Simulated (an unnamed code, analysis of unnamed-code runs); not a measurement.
# Li5SbO5 (C2/m), V_O hop (3.0 Å): attempt frequency at charge 0

Aim: the prefactor of a hop in Li5SbO5 (C2/m) (V_O hop (3.0 Å), charge 0) from the modes of the moving atom at the start and at the top of a path found beforehand. Model: a cell of 88 host atoms with 1 O taken out.

Method: plane-wave PAW DFT, PBEsol; finite-difference force constants of the moving atom alone, in the unnamed code.

### Step 1. Starting point

The cell holds 87 atoms: 40 Li, 8 Sb and 39 O. Cell: a = 10.478 Å, b = 10.478 Å, c = 11.601 Å, α = 107.4°, β = 107.4°, γ = 45.2°. It derives from Li5SbO5 (space group C2/m). Nearest the centre at fractional (0.576, 0.576, 0.286): Li67 at 1.27 Å, O75 at 1.41 Å, Li68 at 1.62 Å, O53 at 2.51 Å, O31 at 2.51 Å, Li49 at 2.56 Å, Li27 at 2.57 Å, Li47 at 2.71 Å.

The cell's shortest repeat is 8.1 Å.

### Step 2. Vibrations of the moving atom at the start point

Harmonic transition-state theory takes the prefactor from the modes at the minimum and at the top. Only the moving atom is displaced, by 0.02 Å, which takes six displaced runs and a reference; the host's atoms are held.

q0.start.modes/input.yaml reads:

```yaml
crystal:
  lattice:
    - [9.67252122, -4.02857645, -0.00426987]
    - [9.67252122, 4.02857645, -0.00426987]
    - [-3.76185088, 0.0, 10.97365054]
  atoms:
    - { symbol: Li, position: [0.14346226, 0.14812175, 0.33047843] }
    - { symbol: Li, position: [-0.00732639, 0.00760692, 0.25173494] }
    - { symbol: Li, position: [0.3479464, 0.34658115, 0.42522278] }
    - { symbol: Li, position: [0.15582338, 0.15659487, 0.07214416] }
    - { symbol: Li, position: [0.35109322, 0.34928277, 0.1663792] }
    - { symbol: Sb, position: [-0.00063137, -0.00108722, 0.00020305] }
    - { symbol: O, position: [0.0661106, 0.08219544, 0.41403016] }
    - { symbol: O, position: [0.25281159, 0.25270137, 0.02127798] }
    - { symbol: O, position: [0.42745834, 0.40669431, 0.33095931] }
    - { symbol: O, position: [0.0713811, 0.08674241, 0.16055351] }
    - { symbol: O, position: [0.42632582, 0.42054539, 0.08111584] }
    - { symbol: Li, position: [0.14121184, 0.13818052, 0.82556527] }
    - { symbol: Li, position: [0.00669865, -0.00992421, 0.74887076] }
    - { symbol: Li, position: [0.34447472, 0.34515396, 0.92709899] }
    - { symbol: Li, position: [0.15371506, 0.15391451, 0.57543676] }
    - { symbol: Li, position: [0.36369742, 0.36489136, 0.67235874] }
    - { symbol: Sb, position: [0.00118412, -0.00134333, 0.50104386] }
    - { symbol: O, position: [0.07518771, 0.06796894, 0.91409918] }
    - { symbol: O, position: [0.24359154, 0.24421188, 0.47323427] }
    - { symbol: O, position: [0.41362711, 0.42979163, 0.83936433] }
    - { symbol: O, position: [0.09496683, 0.06234729, 0.66063573] }
    - { symbol: O, position: [0.42639442, 0.44060167, 0.5795652] }
    - { symbol: Li, position: [0.15141598, 0.64372474, 0.32929059] }
    - { symbol: Li, position: [-0.00382385, 0.51050639, 0.24785659] }
    - { symbol: Li, position: [0.32177288, 0.86744718, 0.43357134] }
    - { symbol: Li, position: [0.15362496, 0.65582058, 0.06905462] }
    - { symbol: Li, position: [0.35085356, 0.8531645, 0.16996664] }
    - { symbol: Sb, position: [-0.00054453, 0.49871123, 6.168e-05] }
    - { symbol: O, position: [0.06226785, 0.57975844, 0.40995155] }
    - { symbol: O, position: [0.25346307, 0.75305967, 0.01465726] }
    - { symbol: O, position: [0.43464005, 0.89984575, 0.3441574] }
    - { symbol: O, position: [0.0662515, 0.59124968, 0.15853133] }
    - { symbol: O, position: [0.43356729, 0.91964309, 0.08928413] }
    - { symbol: Li, position: [0.14240992, 0.63961353, 0.82383803] }
    - { symbol: Li, position: [0.01099149, 0.48597565, 0.751021] }
    - { symbol: Li, position: [0.34406183, 0.84528132, 0.93194788] }
    - { symbol: Li, position: [0.16037389, 0.65136896, 0.5655927] }
    - { symbol: Li, position: [0.36120789, 0.85679247, 0.67814489] }
    - { symbol: Sb, position: [0.00013586, 0.500005, 0.50031138] }
    - { symbol: O, position: [0.07686231, 0.56536395, 0.91174198] }
    - { symbol: O, position: [0.24302809, 0.75201011, 0.47452296] }
    - { symbol: O, position: [0.40805307, 0.93408727, 0.84327593] }
    - { symbol: O, position: [0.09612652, 0.56152669, 0.65715734] }
    - { symbol: O, position: [0.42094975, 0.93569756, 0.58897309] }
    - { symbol: Li, position: [0.63924569, 0.1418011, 0.32266917] }
    - { symbol: Li, position: [0.50668237, -0.00715977, 0.24853819] }
    - { symbol: Li, position: [0.86201708, 0.33278875, 0.43752985] }
    - { symbol: Li, position: [0.65446936, 0.15169394, 0.067208] }
    - { symbol: Li, position: [0.85618541, 0.35672966, 0.17510073] }
    - { symbol: Sb, position: [0.49943764, -0.00124669, 0.00010555] }
    - { symbol: O, position: [0.57988371, 0.06191598, 0.41105472] }
    - { symbol: O, position: [0.7463874, 0.24609078, -0.0120938] }
    - { symbol: O, position: [0.89831633, 0.43748362, 0.34547315] }
    - { symbol: O, position: [0.59068172, 0.06378506, 0.1573724] }
    - { symbol: O, position: [0.92034448, 0.43395814, 0.08927156] }
    - { symbol: Li, position: [0.64463942, 0.14680319, 0.82901273] }
    - { symbol: Li, position: [0.48909862, 0.01438508, 0.75090513] }
    - { symbol: Li, position: [0.844124, 0.3413664, 0.93014681] }
    - { symbol: Li, position: [0.65520436, 0.16378698, 0.56880509] }
    - { symbol: Li, position: [0.85064415, 0.35434233, 0.6728328] }
    - { symbol: Sb, position: [0.49946403, 0.00103222, 0.5004782] }
    - { symbol: O, position: [0.56652961, 0.07673344, 0.9116063] }
    - { symbol: O, position: [0.76207698, 0.2463117, 0.52600384] }
    - { symbol: O, position: [0.93360161, 0.40580122, 0.84206774] }
    - { symbol: O, position: [0.56416143, 0.09689324, 0.65786145] }
    - { symbol: O, position: [0.933055, 0.42217023, 0.58977545] }
    - { symbol: Li, position: [0.6441158, 0.64579137, 0.31829542] }
    - { symbol: Li, position: [0.49305246, 0.481155, 0.23894605] }
    - { symbol: Li, position: [0.84731005, 0.84788524, 0.42934508] }
    - { symbol: Li, position: [0.65461954, 0.65365656, 0.0689912] }
    - { symbol: Li, position: [0.85871868, 0.85941712, 0.17587976] }
    - { symbol: Sb, position: [0.49857226, 0.49869272, -0.00122653] }
    - { symbol: O, position: [0.74487613, 0.74359388, -0.01978329] }
    - { symbol: O, position: [0.90741273, 0.93753993, 0.34007197] }
    - { symbol: O, position: [0.58206556, 0.56490262, 0.16369567] }
    - { symbol: O, position: [0.92375934, 0.92986156, 0.0864658] }
    - { symbol: Li, position: [0.64710126, 0.64732346, 0.83399527] }
    - { symbol: Li, position: [0.50100269, 0.51246213, 0.74408769] }
    - { symbol: Li, position: [0.84279303, 0.84133005, 0.92738576] }
    - { symbol: Li, position: [0.66451497, 0.66705405, 0.59470728] }
    - { symbol: Li, position: [0.855915, 0.85308594, 0.66831857] }
    - { symbol: Sb, position: [0.51156622, 0.50476058, 0.49227093] }
    - { symbol: O, position: [0.57012876, 0.57576459, 0.91577285] }
    - { symbol: O, position: [0.75268702, 0.75351288, 0.52578041] }
    - { symbol: O, position: [0.92767969, 0.91135957, 0.8403281] }
    - { symbol: O, position: [0.576202, 0.59376058, 0.66807558] }
    - { symbol: O, position: [0.93778313, 0.91487374, 0.5873381] }
  symmetry: { detect: false }
basis:
  ecutwfc: 420
  xc_grid: 2
hamiltonian:
  xc: pbesol
kpoints:
  mp_grid: { grid: [1, 1, 1], shift: [0.25, 0.25, 0.25] }
scf:
  occupations: { method: fixed }
  max_iter: 150
phonons:
  supercell: [1, 1, 1]
  displaced_sites: [74]
  amplitude: 0.02
```

Command:

```sh
$ dft run input.yaml --threads 32 --pin off --max-ram 84787MiB --backend cuda --events-out ev --progress --plain --runs-dir out --max-vram 78GiB
```

Numbers of over 12 decimals in the logs are rounded to 6 here.

The log of the run:

```text
Engine: dft, aarch64-unknown-linux-gnu
[...]
Pseudopotential: Li, paw, valence charge 3, recommended cutoff 420 eV (normal), Li.paw
Pseudopotential: Sb, paw, valence charge 15, recommended cutoff 420 eV (normal), Sb.paw
Pseudopotential: O, paw, valence charge 6, recommended cutoff 420 eV (normal), O.paw
Functional definition: PBEsol
[...]
Crystal: 87 atoms, lattice volume = 855.080 Å³
Basis set: ecut = 420 eV, 16739 PW (Γ), exchange–correlation on 144×144×160 points (8 copies of the dense FFT grid, shifted against one another)
Bands: 324, of which v1, the nominal top of the filled ones, is band 237 counted from 1 (236 counted from 0)
[...]
k-points: 1
[...]
Functional: x = pbesol(κ = 0.804, μ = 0.123457), c = pbesol(β = 0.046)
[...]
SCF iter   2: F=—  HF=-81322.599897 eV  |F-HF|=—  |Δ(HF+E_count)|=   3.38e-1  Δρ=2.53e-3  dr2=3.33e-2  ethr=2.42e-4  ⟨swp⟩=2.0  Hψ=475  notcnv=0  defer=85
[...]
SCF 1 converged in 13 iterations: F = -81322.591598 eV  dr2 = 1.74e-10
[...]
SCF iter  11: F=-81322.589889 eV  HF=-81322.589889 eV  |F-HF|=0.00e0  |Δ(HF+E_count)|=  1.46e-11  Δρ=2.24e-8  dr2=4.98e-12  ethr=1.00e-12  ⟨swp⟩=4.0  Hψ=793  notcnv=0
[...]
SCF iter   7: F=-81322.589843 eV  HF=-81322.589843 eV  |F-HF|=2.91e-11  |Δ(HF+E_count)|=  7.28e-11  Δρ=4.85e-8  dr2=1.69e-11  ethr=1.00e-12  ⟨swp⟩=3.0  Hψ=921  notcnv=0
SCF 3 converged in 7 iterations: F = -81322.589843 eV  dr2 = 1.69e-11
[...]
SCF 6 converged in 11 iterations: F = -81322.588192 eV  dr2 = 8.30e-12
[...]
SCF 7 converged in 7 iterations: F = -81322.587919 eV  dr2 = 3.72e-11
SCF converged after 13 iterations
[...]
--- Band table (eV) ---
[...]
--- Phonons: 6 displaced members + reference (amplitude 0.02 Å, Σ member SCF iterations 52) ---
  symmetry images taken by strict's conditions (phonons.symmetry_images: auto; settled by no image being taken that strict refuses)
  force constants formed among 1 of 87 sites (O 74); the other 86 at rest. The modes move the named sites alone.
  the frequencies, the zero-point energy and the sums are of the block with the acoustic sum rule laid on its rows. Row sums over every site: 9.0e-5 eV/Å² at the most
  transpose residual: 7.3e-3 eV/Å²
  largest component of a force at the reference: 3.8e-3 eV/Å on a named site, 1.2e-2 eV/Å on a site at rest
  frequencies among the named sites at Γ of the cell (cm⁻¹): 294.90 320.36 600.35
  unstable modes among the named sites: 0
  frequencies as built, with no sum rule (cm⁻¹): 294.90 320.36 600.35
  zero-point energy: 0.075358 eV/cell   skipped modes (ω ≤ 0): 0
  not written: the harmonic force-constant file, the file of eigenvectors (these modes' are written with the force constants), the density of states and the dispersion, which are of every site
[...]
```

Elapsed: 3.6 s, on 1 × NVIDIA GB200 with 32 threads of Arm Neoverse V2, shared host; peak memory 1.8 GiB; 13 s of CPU time.

Reading the cycles: dr2 is the Hartree energy of the density residual (eV), the measure of convergence; HF is the Harris–Foulkes estimate of the energy, which meets the free energy F at convergence.

This step gave:

```
free energy                : -81322.5916 eV
frequencies of moving atom : 294.9, 320.4, 600.3 cm⁻¹ (negative: imaginary)
```

The three modes are 295, 320 and 600 cm⁻¹: all real, a minimum for this atom with the others held.

### Step 3. Vibrations of the moving atom at the top of the path

The same at the top, where the mode along the path should be imaginary.

q0.top.modes/input.yaml reads:

```yaml
crystal:
  lattice:
    - [9.67252122, -4.02857645, -0.00426987]
    - [9.67252122, 4.02857645, -0.00426987]
    - [-3.76185088, 0.0, 10.97365054]
  atoms:
    - { symbol: Li, position: [0.14485324, 0.14256394, 0.3239329] }
    - { symbol: Li, position: [-0.01656893, 0.01479926, 0.24909796] }
[... 8 atom lines left out ...]
    - { symbol: O, position: [0.42130978, 0.41797729, 0.08088099] }
[... 13 atom lines left out ...]
    - { symbol: Li, position: [0.32456651, 0.8632561, 0.42358978] }
[... 1 atom line left out ...]
    - { symbol: Li, position: [0.32961491, 0.87860002, 0.17020566] }
[... 3 atom lines left out ...]
    - { symbol: O, position: [0.41079184, 0.93335303, 0.34019767] }
[... 15 atom lines left out ...]
    - { symbol: Li, position: [0.84195075, 0.35105881, 0.40250353] }
[... 1 atom line left out ...]
    - { symbol: Li, position: [0.84888194, 0.36147275, 0.19008163] }
[... 3 atom lines left out ...]
    - { symbol: O, position: [0.96346338, 0.40032029, 0.33875029] }
[... 13 atom lines left out ...]
    - { symbol: Li, position: [0.64514635, 0.6729108, 0.33457684] }
    - { symbol: Li, position: [0.48395472, 0.46673529, 0.24092461] }
[... 3 atom lines left out ...]
    - { symbol: Sb, position: [0.50132129, 0.49767793, 0.00246645] }
[... 2 atom lines left out ...]
    - { symbol: O, position: [0.62870086, 0.50461453, 0.28472574] }
[... 6 atom lines left out ...]
    - { symbol: Sb, position: [0.50557332, 0.49839972, 0.49616019] }
[... 4 atom lines left out ...]
    - { symbol: O, position: [0.94352426, 0.91504495, 0.58797821] }
  symmetry: { detect: false }
basis:
  ecutwfc: 420
  xc_grid: 2
hamiltonian:
  xc: pbesol
kpoints:
  mp_grid: { grid: [1, 1, 1], shift: [0.25, 0.25, 0.25] }
scf:
  occupations: { method: fixed }
  max_iter: 150
phonons:
  supercell: [1, 1, 1]
  displaced_sites: [74]
  amplitude: 0.02
```

The log of the run:

```text
[...]
Crystal: 87 atoms, lattice volume = 855.080 Å³
Basis set: ecut = 420 eV, 16739 PW (Γ), exchange–correlation on 144×144×160 points (8 copies of the dense FFT grid, shifted against one another)
Bands: 324, of which v1, the nominal top of the filled ones, is band 237 counted from 1 (236 counted from 0)
[...]
k-points: 1
[...]
SCF iter   2: F=—  HF=-81320.274864 eV  |F-HF|=—  |Δ(HF+E_count)|=   3.45e-1  Δρ=5.41e-3  dr2=2.30e-1  ethr=2.99e-4  ⟨swp⟩=2.0  Hψ=494  notcnv=0  defer=85
[...]
SCF 1 converged in 16 iterations: F = -81320.238434 eV  dr2 = 1.07e-10
[...]
SCF iter  13: F=-81320.235711 eV  HF=-81320.235711 eV  |F-HF|=0.00e0  |Δ(HF+E_count)|=  2.91e-11  Δρ=3.83e-8  dr2=1.80e-11  ethr=1.00e-12  ⟨swp⟩=4.0  Hψ=740  notcnv=0
[...]
SCF iter   8: F=-81320.235100 eV  HF=-81320.235100 eV  |F-HF|=1.46e-11  |Δ(HF+E_count)|=  1.02e-10  Δρ=9.47e-8  dr2=7.92e-11  ethr=1.00e-12  ⟨swp⟩=4.0  Hψ=906  notcnv=0
SCF 3 converged in 8 iterations: F = -81320.235100 eV  dr2 = 7.92e-11
[...]
SCF 6 converged in 13 iterations: F = -81320.238494 eV  dr2 = 1.70e-11
[...]
SCF 7 converged in 9 iterations: F = -81320.238286 eV  dr2 = 4.60e-11
SCF converged after 16 iterations
[...]
--- Band table (eV) ---
[...]
transpose residual: 4.2e-3 eV/Å²
[...]
frequencies among the named sites at Γ of the cell (cm⁻¹): -174.92 275.39 542.88
  unstable modes among the named sites: 1
  frequencies as built, with no sum rule (cm⁻¹): -174.92 275.39 542.88
  zero-point energy: 0.050726 eV/cell   skipped modes (ω ≤ 0): 1, of them read as no rigid motion or as one in doubt: 1 (1.000e0 modes/cell left out, lowest -174.92 cm⁻¹)
[...]
```

The job ended after 3.5 s (1 × NVIDIA GB200 with 32 threads; peak memory 1.7 GiB; 13 s of CPU time).

This step gave:

```yaml
free_energy: -81320.2384 eV
frequencies_of_moving_atom: -174.9, 275.4, 542.9 cm⁻¹ (negative: imaginary)
```

The three modes are 175i, 275 and 543 cm⁻¹: one imaginary, a saddle of first order for this atom with the others held.

### Step 4. Attempt frequency and hop rate

Analysis of the runs above: harmonic transition-state theory from the moving atom's modes alone (Vineyard), PBEsol.

It gives:

```
attempt frequency : 11.37 THz
```

Hop rate against temperature:

```
temperature (K)  hop rate (1/s)
            200         5.7e-47
            300         3.3e-27
            400         2.6e-17
            600          2.0e-7
            800          0.0170
           1000            15.7
```

### Step 5. Summary of results

| Property | Result |
| --- | --- |
| attempt frequency (attempt frequency and hop rate) | 11.4 THz |

The attempt frequency, the product of the three frequencies at the start over that of the two real ones at the top (Vineyard), is 11.4 THz. With the barrier of 2.35 eV it gives 2.0e-07 hops a second at 600 K along this one path; equivalent neighbouring sites multiply that. The host's atoms were held, though they move along the path too, so the prefactor is rough. What this leaves open: one k-point off the zone centre stands for the whole zone; periodic copies of the defect are only 8.1 Å apart; spin–orbit coupling, which can matter with heavy atoms, is left out.

[Logs are printed without paths, hosts, clocks, repeated set-up lines and the standing remarks that a program may print on its own settings, such as how far it seeks lower states.]

[Hosts, paths, dates, database ids (printed as entryN), source tags and the programs' standing remarks are cut or masked in the printed files.]
